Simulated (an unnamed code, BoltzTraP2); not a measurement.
## Band extrema and thermoelectric coefficients of NaC

Aim: where do the bands of NaC have their extrema, how heavy are electrons and holes, and what Seebeck coefficient follows?

Method: DFT PBE, scalar-relativistic, plane waves, PAW, in the unnamed code.

**1. Starting point**

It takes space group Immm (No. 71, orthorhombic). Conventional cell: a = 4.189 Å, b = 5.386 Å, c = 6.401 Å, α = 90.00°, β = 90.00°, γ = 90.00°. Nearest to Na lie 6 C at 2.61 to 2.72 Å. C has 1 C at 1.20 Å and 6 Na at 2.61 to 2.72 Å nearest. Farther neighbours are not listed.

As a file:

```cif
data_structure
_symmetry_space_group_name_H-M 'P 1'
_symmetry_Int_Tables_number 1
_cell_length_a 4.6779
_cell_length_b 4.6779
_cell_length_c 4.6779
_cell_angle_alpha 126.798
_cell_angle_beta 109.701
_cell_angle_gamma 93.663
_cell_volume 72.21
loop_
_atom_site_label
_atom_site_type_symbol
_atom_site_fract_x
_atom_site_fract_y
_atom_site_fract_z
_atom_site_occupancy
Na1 Na 0.75540 0.75540 0.00000 1
Na2 Na 0.24460 0.24460 0.00000 1
C3 C 0.61140 0.00000 0.61140 1
C4 C 0.38860 0.00000 0.38860 1
```

**2. A first look on a coarse mesh**

A coarse mesh with broad smearing shows cheaply whether there is a gap and how far the cell is from rest. The later settings follow from it.

The input, input.yaml:

```yaml
crystal:
  lattice:
    - [-2.09465, 2.6931, 3.20035]
    - [2.09465, -2.6931, 3.20035]
    - [2.09465, 2.6931, -3.20035]
  atoms:
    - { symbol: Na, position: [0.7554, 0.7554, 0.0] }
    - { symbol: Na, position: [0.2446, 0.2446, 0.0] }
    - { symbol: C, position: [0.6114, 0.0, 0.6114] }
    - { symbol: C, position: [0.3886, 0.0, 0.3886] }
kpoints:
  mp_grid: { grid: [6, 6, 6] }
hamiltonian:
  xc: pbe
scf:
  occupations: { method: gaussian, width: 0.1 }
output:
  forces: true
  stress: true
  eigenvalues: true
```

Started as:

```
$ dft run input.yaml --threads 2 --pin off --max-ram 5120MiB --backend cpu --events-out ev --progress --plain --runs-dir out
```

Numbers of over 12 decimals in the logs are rounded to 6 here.

Output:

```text
Engine: dft, aarch64-unknown-linux-gnu
Pseudopotentials: kind: paw
Pseudopotential: Na, paw, valence charge 9, recommended cutoff 420 eV (normal), Na.paw
Pseudopotential: C, paw, valence charge 4, recommended cutoff 420 eV (normal), C.paw
Functional definition: PBE
  parameter kappa = 0.804
  parameter beta = 0.066725
  exchange = pbe_x(kappa = kappa, mu = beta*pi^2/3)
  correlation = pbe_c(beta = beta)
Crystal: 4 atoms, lattice volume = 72.214 Å³
Basis set: ecut = 420 eV, 1385 PW (Γ), exchange–correlation on 64×64×64 points (8 copies of the dense FFT grid, shifted against one another)
Bands: 17, of which v1, the nominal top of the filled ones, is band 13 counted from 1 (12 counted from 0)
Symmetry: 8 space group operations
Space group: Immm (ITA 71), of the structure as read, at distance tolerance 4.2e-5 Å
k-points: 46 of 216
Non-local potential: Na, projectors of the file, l = 0: 3, l = 1: 2, l = 2: 1
Non-local potential: C, projectors of the file, l = 0: 2, l = 1: 2, l = 2: 1
PAW form: soft (Blöchl's): semilocal exchange-correlation on the pseudo side does not see the compensation charge
PAW one-centre angular grid: Na, 110 points (default); XC on 64 Gauss nodes
PAW one-centre angular grid: C, 110 points (default); XC on 64 Gauss nodes
Initial density: superposition of atomic densities (neutral atoms: chi_scale 0, normalization atom), corrected by the library's trained network
Initial wavefunctions: pseudopotential atomic-orbital guess
Functional: x = pbe(κ = 0.804, μ = 0.219515), c = pbe(β = 0.066725)
SCF iter   1: F=—  HF=-3473.663509 eV  |F-HF|=—  |Δ(HF+E_count)|=         —  Δρ=1.31e-3  dr2=1.69e-3  ethr=1.77e-3  ⟨swp⟩=4.8  Hψ=3298  notcnv=0
preconditioner: auto → none  [insulator: Δε(μ)=3.664 eV  Ē_g=19.955 eV  σ=0.100 eV  W_gap=1.00  n_scr=14 (ndim 8)  ℏωp=20.5 eV  f_vac=0.139  D(μ)=0.00/eV (n_scr^D=0)  ε∞_Penn≈2.1]
SCF iter   2: F=—  HF=-3473.667147 eV  |F-HF|=—  |Δ(HF+E_count)|=   3.64e-3  Δρ=6.12e-4  dr2=2.07e-4  ethr=6.51e-6  ⟨swp⟩=3.2  Hψ=1935  notcnv=0
SCF iter   3: F=—  HF=-3473.668523 eV  |F-HF|=—  |Δ(HF+E_count)|=   1.38e-3  Δρ=2.44e-4  dr2=4.41e-5  ethr=7.96e-7  ⟨swp⟩=2.0  Hψ=1000  notcnv=0
SCF iter   4: F=—  HF=-3473.668911 eV  |F-HF|=—  |Δ(HF+E_count)|=   3.88e-4  Δρ=4.93e-5  dr2=1.66e-6  ethr=1.70e-7  ⟨swp⟩=2.0  Hψ=1012  notcnv=0
SCF iter   5: F=—  HF=-3473.668912 eV  |F-HF|=—  |Δ(HF+E_count)|=   8.37e-7  Δρ=1.28e-5  dr2=1.02e-7  ethr=6.38e-9  ⟨swp⟩=2.1  Hψ=1262  notcnv=0
SCF iter   6: F=-3473.668913 eV  HF=-3473.668913 eV  |F-HF|=3.97e-8  |Δ(HF+E_count)|=   4.88e-7  Δρ=3.03e-6  dr2=5.59e-9  ethr=3.85e-10  ⟨swp⟩=6.4  Hψ=3202  notcnv=0
SCF 1 converged in 6 iterations: F = -3473.668913 eV  dr2 = 5.59e-9
  greatest PAW one-centre occupation: 0.999 electrons in one spin orbital (limit 2), on the Na atom at site 1 (counted from 0), in its partial waves of l = 0
SCF converged after 6 iterations
Free energy (F): -3473.668913 eV
Harris-Foulkes:  -3473.668913 eV  (|F-HF|=3.97e-8)
Internal energy: -3473.668913 eV  (E = F + TS)
E sigma→0 (E₀):  -3473.668913 eV
Fermi energy:    3.141450 eV
--- Per-component energies (eV) ---
  E_band       = -465.483570
  E_kinetic    = 417.794147
  E_local      = -2991.718437  (includes V_loc(G=0)·N_el)
  E_nonlocal   = 287.755352
  E_hartree    = 1065.624399
  E_xc         = -173.580261
  E_vxc        = -218.246760  (∫ρ·V_xc dr)
  E_paw        = -724.395424  (= ΣΔE_a)
  E_vpaw       = -92.315152  (= ΣTr[D̂ρ^β])
  E_aug_tail   = -0.000053  (compensation charges beyond the density's cutoff)
  E_ewald      = -1355.148637
  E_smearing   = -0.000000  (= −TS)
  E_closure    = 0.000000  (closes the sum)
  Σ components = -3473.668913   (vs F -3473.668913, Δ=0.00e0)
--- Forces (eV/Å), atoms counted from 1 ---
  atom   1  Na    -0.00000000     0.00000000     0.00656269
  atom   2  Na     0.00000000     0.00000000    -0.00656269
  atom   3  C     -0.00000000     5.62328484     0.00000000
  atom   4  C      0.00000000    -5.62328484    -0.00000000
  max |Σ_I F_I| component: 5.38e-17 eV/Å
--- Stress (GPa, compression-positive) ---
       -0.372973       0.000000       0.000000
        0.000000      14.740076      -0.000000
        0.000000      -0.000000      -0.584640
  P = ⅓ Tr σ = 4.5942 GPa (45.942 kbar)
--- Band table (eV; the first three rows and the last of 46) ---
  k-point 0: bands = [... 9 lower, -1.0650, -0.2761, 0.3227, 0.4157, 6.0449, 7.0435, 7.5865, 10.3931]
  k-point 1: bands = [... 9 lower, -1.3226, -0.1432, 0.2450, 0.5800, 6.1752, 6.6531, 7.5237, 10.4313]
  k-point 2: bands = [... 9 lower, -1.5721, -0.2619, 0.1027, 1.0531, 5.4881, 6.3607, 8.3459, 10.6190]
  k-point 45: bands = [... 9 lower, -1.5726, -0.6707, 0.2033, 0.8985, 7.0811, 8.2775, 8.5591, 8.5603]
```

Run time: 1.1 s. Hardware: 2 threads of Arm Neoverse V2, shared host; peak memory 0.33 GiB.

This step gave:

```
free energy                         : -3473.6689 eV
pressure                            : 4.594 GPa
energy per atom                     : -868.4172 eV
volume per atom                     : 18.05 Å³
VBM k                               : 0.1667, 0.1667, 0.3333
CBM k                               : 0, 0, -0.5
gap on the ground-state mesh        : 3.676 eV
direct gap on the ground-state mesh : 3.702 eV
```

Force by atom:

| atom | x (eV/Å) | y (eV/Å) | z (eV/Å) | size |
| --- | --- | --- | --- | --- |
| Na1 | 0.00 | 0.00 | 0.01 | 0.01 |
| Na2 | 0.00 | 0.00 | -0.01 | 0.01 |
| C3 | 0.00 | 5.62 | 0.00 | 5.62 |
| C4 | 0.00 | -5.62 | 0.00 | 5.62 |

The cell starts compressed (4.6 GPa), and the mesh shows a gap of 3.68 eV.

**3. Rough relaxation**

The start is far from rest, so a rough relaxation on the coarse mesh comes first.

Changes to input.yaml since step 2:

```diff
@@ -20 +20,6 @@
   eigenvalues: true
+relax:
+  adjacent_minimum: "off"
+  f_tol: 0.05
+  max_steps: 80
+  cell: { stress_tol: 0.5 }
```

Output:

```text
[...]
Crystal: 4 atoms, lattice volume = 72.214 Å³
Basis set: ecut = 420 eV, 1385 PW (Γ), exchange–correlation on 64×64×64 points (8 copies of the dense FFT grid, shifted against one another)
Bands: 17, of which v1, the nominal top of the filled ones, is band 13 counted from 1 (12 counted from 0)
Symmetry: 8 space group operations
[...]
k-points: 46 of 216
[...]
SCF iter   1: F=—  HF=-3473.663509 eV  |F-HF|=—  |Δ(HF+E_count)|=         —  Δρ=1.31e-3  dr2=1.69e-3  ethr=1.77e-3  ⟨swp⟩=4.8  Hψ=3298  notcnv=0
[...]
SCF iter   6: F=-3473.668913 eV  HF=-3473.668913 eV  |F-HF|=3.97e-8  |Δ(HF+E_count)|=   4.88e-7  Δρ=3.03e-6  dr2=5.59e-9  ethr=3.85e-10  ⟨swp⟩=6.4  Hψ=3202  notcnv=0
SCF 1 converged in 6 iterations: F = -3473.668913 eV  dr2 = 5.59e-9
[...]
relax step   1: F+E_penalty+E_count = -3473.66891279 eV  Δ(F+E_penalty+E_count) = +0.000e0 eV  max|allowed force component| = 5.623e0 eV/Å  Δτ_max = 0.0000 Å  P = +4.594 GPa  Ω = 72.214 Å³  (6 SCF iters, dr2 threshold 1.00e-7 eV, accepted)
Crystal: 4 atoms, lattice volume = 71.698 Å³
[...]
iter 1 solved again at ethr=2.70e-4 eV; its pass at ethr=3.10e-3 eV (dr2=7.01e-2 eV) is discarded
[...]
SCF iter   6: F=-3473.830504 eV  HF=-3473.830504 eV  |F-HF|=1.69e-8  |Δ(HF+E_count)|=   3.38e-7  Δρ=5.33e-6  dr2=7.65e-9  ethr=8.78e-10  ⟨swp⟩=2.6  Hψ=2858  notcnv=0
SCF 2 converged in 6 iterations: F = -3473.830504 eV  dr2 = 7.65e-9
relax step   2: F+E_penalty+E_count = -3473.83050353 eV  Δ(F+E_penalty+E_count) = -1.616e-1 eV  max|allowed force component| = 5.800e-1 eV/Å  Δτ_max = 0.0243 Å  P = +0.738 GPa  Ω = 71.698 Å³  energy of the carried Pulay correction = +4.895e-4 eV  (6 SCF iters, dr2 threshold 4.00e-7 eV, accepted)
Crystal: 4 atoms, lattice volume = 72.160 Å³
Basis set: ecut = 420 eV, 1389 PW (Γ), exchange–correlation on 64×64×64 points (8 copies of the dense FFT grid, shifted against one another)
[...]
SCF iter   5: F=-3473.832613 eV  HF=-3473.832613 eV  |F-HF|=2.30e-8  |Δ(HF+E_count)|=   1.20e-7  Δρ=5.74e-6  dr2=1.62e-8  ethr=1.54e-9  ⟨swp⟩=5.0  Hψ=3128  notcnv=0
SCF 3 converged in 5 iterations: F = -3473.832613 eV  dr2 = 1.62e-8
relax step   3: F+E_penalty+E_count = -3473.83261313 eV  Δ(F+E_penalty+E_count) = -2.110e-3 eV  max|allowed force component| = 8.253e-2 eV/Å  Δτ_max = 0.0037 Å  P = +0.095 GPa  Ω = 72.160 Å³  energy of the carried Pulay correction = +5.118e-5 eV  (5 SCF iters, dr2 threshold 4.00e-7 eV, accepted)
[...]
relax step   4: F+E_penalty+E_count = -3473.83261760 eV  Δ(F+E_penalty+E_count) = -4.475e-6 eV  max|allowed force component| = 6.237e-3 eV/Å  Δτ_max = 0.0046 Å  P = -0.003 GPa  Ω = 72.237 Å³  energy of the carried Pulay correction = -2.138e-5 eV  (4 SCF iters, dr2 threshold 4.00e-7 eV, accepted)
[...]
SCF iter   4: F=-3473.832669 eV  HF=-3473.832665 eV  |F-HF|=4.18e-6  |Δ(HF+E_count)|=   4.04e-5  Δρ=9.94e-6  dr2=2.16e-9  ethr=1.54e-11  ⟨swp⟩=3.0  Hψ=3012  notcnv=0
SCF 5 converged in 4 iterations: F = -3473.832669 eV  dr2 = 2.16e-9
relax step   5: F+E_penalty+E_count = -3473.83266934 eV  Δ(F+E_penalty+E_count) = -5.174e-5 eV  max|allowed force component| = 6.627e-3 eV/Å  Δτ_max = 0.0000 Å  P = -0.012 GPa  Ω = 72.237 Å³  stress off target by 1.82e-2 GPa  SCF on the basis re-selected at this cell (its energy is not comparable with the rows above)  (4 SCF iters)
basis re-selected at this cell: Δ(F+E_penalty+E_count) = -5.174e-5 eV, ΔP = -0.009 GPa vs the last step (what re-selecting the basis moved, of the pressure what is left beyond the Pulay correction that the steps carried, after the strain that the cell walked since its last selection, with what the two solves' SCF thresholds leave and, on support functions, any second-order correction that the steps lacked; it is no m [...]
SCF converged after 4 iterations
Free energy (F): -3473.832669 eV
[...]
Internal energy: -3473.832669 eV  (E = F + TS)
E sigma→0 (E₀):  -3473.832669 eV
Fermi energy:    3.064117 eV
[...]
--- Forces (eV/Å), atoms counted from 1 ---
  atom   1  Na     0.00000000     0.00000000     0.00602922
  atom   2  Na     0.00000000     0.00000000    -0.00602922
  atom   3  C      0.00000000    -0.00662660     0.00000000
  atom   4  C      0.00000000     0.00662660     0.00000000
  max |Σ_I F_I| component: 8.67e-19 eV/Å
--- Stress (GPa, compression-positive) ---
       -0.006425       0.000000       0.000000
        0.000000      -0.018205       0.000000
        0.000000       0.000000      -0.011473
  P = ⅓ Tr σ = -0.0120 GPa (-0.120 kbar)
--- Band table (eV; the first three rows and the last of 46) ---
  k-point 0: bands = [... 9 lower, -1.3343, -0.2268, 0.5487, 0.6431, 5.7148, 7.0265, 7.1534, 10.4319]
  k-point 1: bands = [... 9 lower, -1.5521, -0.0614, 0.4626, 0.7119, 5.8568, 6.4452, 7.3685, 10.4359]
  k-point 2: bands = [... 9 lower, -1.7935, -0.1258, 0.3071, 1.0798, 5.3089, 6.0682, 8.2768, 10.7153]
  k-point 45: bands = [... 9 lower, -1.8413, -0.5190, 0.4111, 0.8821, 7.1396, 8.0501, 8.0562, 8.3113]
--- Relaxed structure (4 steps of the walk, 4 accepted, 1 SCFs on fresh bases) ---
  F+E_penalty+E_count = -3473.83266934 eV   max|allowed force component| = 6.627e-3 eV/Å   (the final SCF, on the basis selected at the relaxed cell)
  cell:  # Å, volume = 72.2366 Å³
    - [-2.088012, 2.714741, 3.185929]
    - [2.088012, -2.714741, 3.185929]
    - [2.088012, 2.714741, -3.185929]
  atoms:
    - { symbol: Na, position: [0.754840, 0.754840, 0] }
    - { symbol: Na, position: [0.245160, 0.245160, 0] }
    - { symbol: C, position: [0.616207, 0, 0.616207] }
    - { symbol: C, position: [0.383793, 0, 0.383793] }
```

It took 6.4 s on 2 threads; peak memory 0.34 GiB.

Step by step:

```
step  energy less that of the first step (eV)  largest force component (eV/Å)  pressure (GPa)  volume (Å³)
   1                                   0.0000                          5.6233            4.59        72.21
   2                                  -0.1616                          0.5800            0.74        71.70
   3                                  -0.1637                          0.0825            0.10        72.16
   4                                  -0.1637                          0.0062            0.00        72.24
  5*                                  -0.1638                          0.0066           -0.01        72.24
```

Relaxation steps marked * repeat the geometry before them on a plane-wave basis chosen anew for their cell, so energy and pressure can jump there.

Forces are held to the 8 operations that the run works with; a distortion that breaks them can't arise in this run.

| conventional cell, symmetrised | before | after | change |
| --- | --- | --- | --- |
| a (Å) | 4.189 | 4.176 | -0.3 % |
| b (Å) | 5.386 | 5.429 | +0.8 % |
| c (Å) | 6.401 | 6.372 | -0.5 % |
| volume (Å³/atom) | 18.05 | 18.06 | +0.0 % |

The atoms that moved most (Å, as changes of fractional coordinates times the final cell):

| atom | dx | dy | dz | length |
| --- | --- | --- | --- | --- |
| C4 | 0.000 | -0.026 | 0.000 | 0.026 |
| C3 | 0.000 | 0.026 | 0.000 | 0.026 |

Final coordinates:

```xyz
4
Lattice="-2.0880 2.7147 3.1859 2.0880 -2.7147 3.1859 2.0880 2.7147 -3.1859" Properties=species:S:1:pos:R:3 pbc="T T T"
Na    0.0000    0.0000    4.8097
Na    0.0000    0.0000    1.5621
C     0.0000    3.3457    0.0000
C     0.0000    2.0838    0.0000
```

This step gave:

- free energy: -3473.8327 eV
- pressure: -0.01203 GPa
- energy per atom: -868.4582 eV
- volume per atom: 18.06 Å³
- gap on the ground-state mesh: 3.508 eV
- direct gap on the ground-state mesh: 3.533 eV

The relaxation ends with a largest force component of 0.0066 eV/Å and a pressure of -0.01 GPa.

(Part 1 of 4 ends here.)

[Launcher and loader lines and one remark on files are left out of these logs.]

[Logs are printed without paths, hosts, clocks, repeated set-up lines and the standing remarks that a program may print on its own settings, such as how far it seeks lower states.]

[Hosts, paths, dates, database ids (printed as entryN), source tags and the programs' standing remarks are cut or masked in the printed files.]
